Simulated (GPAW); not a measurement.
# Magnetic state of SmO from several starts, part 2 of 2

A self-consistent run ends on one state, which hangs on the start. Several orders of SmO are started in GPAW and their energies compared.

GPAW 26.7.0; PBE with U = 7.5 eV on Sm f; plane waves with GPAW's PAW setups, scalar-relativistic.

So far. Step 2 (Start 1: ferro +): After 16 cycles the largest moment stands at 5.58 μB. Step 3 (Run 2 (antiferro q=(0,0,1/2) +-)): It was cut off while still iterating. More time helps where the residual falls; where it has stalled, the mixing must change.

## 4. Run 3 (antiferro q=(0,1/2,1/2) +-)

Another pattern of signs weighs the neighbour shells otherwise.

The cell is doubled to 4 atoms to hold this order. Its mesh is chosen so that both cells sample the same points.

Input file order3.py:

```python
import json
import numpy as np
from ase import Atoms
from ase.parallel import paropen, parprint
from gpaw import GPAW

atoms = Atoms(['Sm', 'Sm', 'O', 'O'],
    cell=[[0.0, 2.516, 2.516],
         [5.032, 0.0, 5.032],
         [5.032, 2.516, 2.516]],
    scaled_positions=[[0.0, 0.0, 0.0],
         [0.0, 0.5, 0.0],
         [0.5, 0.0, 0.5],
         [0.5, 0.5, 0.5]],
    pbc=True,
    magmoms=[5.0, -5.0, 0.0, 0.0])
atoms.calc = GPAW(mode={'name': 'pw', 'ecut': 700},
    xc='PBE',
    kpts={'size': (8, 4, 8), 'gamma': True},
    occupations={'name': 'fermi-dirac', 'width': 0.05},
    convergence={'density': 1e-05, 'energy': 1e-05},
    maxiter=200,
    setups={'Sm': ':f,7.5'},
    symmetry={'tolerance': 1e-4},
    txt='order3.txt')
e = atoms.get_potential_energy(force_consistent=True)
res = {'free_energy': e, 'energy_sigma0': atoms.get_potential_energy(), 'fermi_energy': atoms.calc.get_fermi_level()}
res['moments'] = atoms.get_magnetic_moments().tolist()
res['total'] = atoms.get_magnetic_moment()
parprint('site moments (muB):', np.round(res['moments'], 3))
parprint(f"total moment: {res['total']:.3f} muB")
parprint(f'free energy: {e:.6f} eV')
atoms.calc.write('order3.gpw')
with paropen('results.json', 'w') as f:
    json.dump(res, f)
```

Started as:

```console
OMP_NUM_THREADS=1 python3 order3.py > order3.log
```

Output:

```text
UserWarning: The angles between your unit-cell vectors are 30.0, 54.7 and 60.0 degrees.  Results may be wrong!  Please Niggli-reduce your unit-cell so that the angles are closer to 90 degrees:

  from ase.build import niggli_reduce
  niggli_reduce(atoms)

UserWarning: Initial realspace grid (24,45,40) inconsistent with symmetries.
UserWarning: Using symmetrized grid: (45,45,45).

--- order3.txt ---
Input parameters:
  mode=PW(ecut=700),
  convergence={'density': 1e-05, 'energy': 1e-05},
  kpts=MonkhorstPack(size=(8, 4, 8), gamma=True),
  maxiter=200,
[...]
SCF iterations
|iter     |      energy | eigst |  dens |  magmom |
|---------|-------------|-------|-------|---------|
|iter:   1|       0s |  -33.384291 | +0.45 |       |  -0.0000|
|iter:   2|      65s |  -31.529344 | -0.64 | -0.97 |  +0.0000|
|iter:   3|     131s |  -30.172939 | +0.09 | -0.98 |  -0.0003|
|iter:   4|     197s |  -32.316140 | -0.61 | -1.15 |  +0.0109|
|iter:   5|     262s |  -34.900447 | -1.17 | -1.20 |  -0.0492|
|iter:   6|     327s |  -35.396081 | -1.48 | -1.49 |  -0.0357|
|iter:   7|     393s |  -35.346405 | -2.33 | -1.70 |  -0.0324|
|iter:   8|     458s |  -35.313371 | -2.39 | -1.86 |  -0.0166|
|iter:   9|     524s |  -35.308990 | -2.93 | -2.16 |  -0.0042|
```

The job ended after 11 min (1 MPI rank of Arm Neoverse V2, shared host; peak memory 0.71 GiB).

The program warns that the cell vectors are strongly skewed. A reduced cell would be the safer input.

The run was cut off at its time limit.

The skewed cell forces a large grid; a reduced cell would run far faster.

## 5. Run 4 (no spin polarisation)

This run holds no moments, which gives a state to set the others against.

Input file nospin.py:

```python
import json
import numpy as np
from ase import Atoms
from ase.parallel import paropen, parprint
from gpaw import GPAW

atoms = Atoms(['Sm', 'O'],
    cell=[[0.0, 2.516, 2.516],
         [2.516, 0.0, 2.516],
         [2.516, 2.516, 0.0]],
    scaled_positions=[[0.0, 0.0, 0.0],
         [0.5, 0.5, 0.5]],
    pbc=True)
atoms.calc = GPAW(mode={'name': 'pw', 'ecut': 700},
    xc='PBE',
    kpts={'size': (8, 8, 8), 'gamma': True},
    occupations={'name': 'fermi-dirac', 'width': 0.05},
    convergence={'density': 1e-05, 'energy': 1e-05},
    maxiter=200,
    setups={'Sm': ':f,7.5'},
    symmetry={'tolerance': 1e-4},
    txt='nospin.txt')
e = atoms.get_potential_energy(force_consistent=True)
res = {'free_energy': e, 'energy_sigma0': atoms.get_potential_energy(), 'fermi_energy': atoms.calc.get_fermi_level()}
parprint(f'free energy: {e:.6f} eV')
atoms.calc.write('nospin.gpw')
with paropen('results.json', 'w') as f:
    json.dump(res, f)
```

Started as:

```console
OMP_NUM_THREADS=1 python3 nospin.py > nospin.log
```

Output:

```text
free energy: -10.154318 eV

--- nospin.txt ---
Input parameters:
  mode=PW(ecut=700),
  convergence={'density': 1e-05, 'energy': 1e-05},
  kpts=MonkhorstPack(size=(8, 8, 8), gamma=True),
  maxiter=200,
  occupations=Occupations(name='fermi-dirac', width=0.05),
  setups={'Sm': ':f,7.5'},
  symmetry=Symmetry(tolerance=0.0001),
  xc=XC(name='PBE')

Diagonalizing LCAO Hamiltonian
Converting LCAO to pw mode

[...]
|          0 |       -26.656 |     2.000 |
|        ... |               |           |
|          3 |        -6.100 |     2.000 |
|          4 |        -6.100 |     2.000 |
|          5 |         7.815 |     2.000 |
|          6 |         7.815 |     2.000 |
[...]
|         14 |        13.856 |     0.000 |
|         15 |        16.157 |     0.000 |
|         16 |        17.665 |     0.000 |
|         17 |        17.665 |     0.000 |

No gap
No difference between direct/indirect transitions


[key lines of the parts left out:]
Free energy:     -10.154318
Converged in 16 steps
dipole moment: (-28.701824, -28.701824, -28.701824)  # |e|*Ang
Fermi level: 11.474
```

Wall time 24 s (1 MPI rank); peak memory 0.19 GiB.

Numbers from this step:

```
final state : non-magnetic (no spin polarisation)
```

It lies 5863 meV a seeded atom over the first start.

## 6. The states side by side

These are free energies at a smearing of 0.05 eV, so its entropy term is in the differences. They are divided by the number of seeded atoms, so that cells of unlike size compare. Wavevectors q in the names are fractions of the reciprocal vectors of the first run's cell.

Orders:

| start | final state | typed order kept | energy over the lowest (meV a seeded atom) | largest site moment (μB) | net moment (μB a primitive cell) | mesh matched | CPU time (s) |
| --- | --- | --- | --- | --- | --- | --- | --- |
| ferro + | ferromagnetic | yes | 0 | 5.585 | 5.908 | yes | 50.79 |
| no spin polarisation | non-magnetic | - | 5863 | 0 | 0 | yes | 23.81 |

## 7. Summary of results

| Item | Value |
| --- | --- |
| lower run | with moments |
| largest site moment | 5.58 μB |
| next state | non-magnetic, 5863 meV a seeded atom higher |
| run without spin seeds, over the lowest | 5863 meV a seeded atom |

No opposed order could be compared. The parallel start holds moments up to 5.58 μB. 2 starts gave no converged result and are missing from the ranking; a lower order may hide there. Under a U a spinless open shell is left with part-filled orbitals, which the U penalises, so its energy is no clean measure of what the moments gain. No antiferromagnetic order was obtained, so the session says nothing on how the moments order. Open f shells have many stationary orbital fillings, so the state need not be the lowest, and spin-only moments miss the orbital part. Spin–orbit coupling, which these energies lack, is strong in these shells and can change the state in kind.

[Logs and program files are shortened in this print: banners, set-up blocks, solver, clock and traceback lines can be left out without a mark of their own.]

[Logs are printed without paths, hosts, clocks, repeated set-up lines and the standing remarks that a program may print on its own settings, such as how far it seeks lower states.]

[Hosts, paths, dates, database ids (printed as entryN), source tags and the programs' standing remarks are cut or masked in the printed files.]

[Where a cell is said to come from a database of computed structures, the database is the Materials Project.]
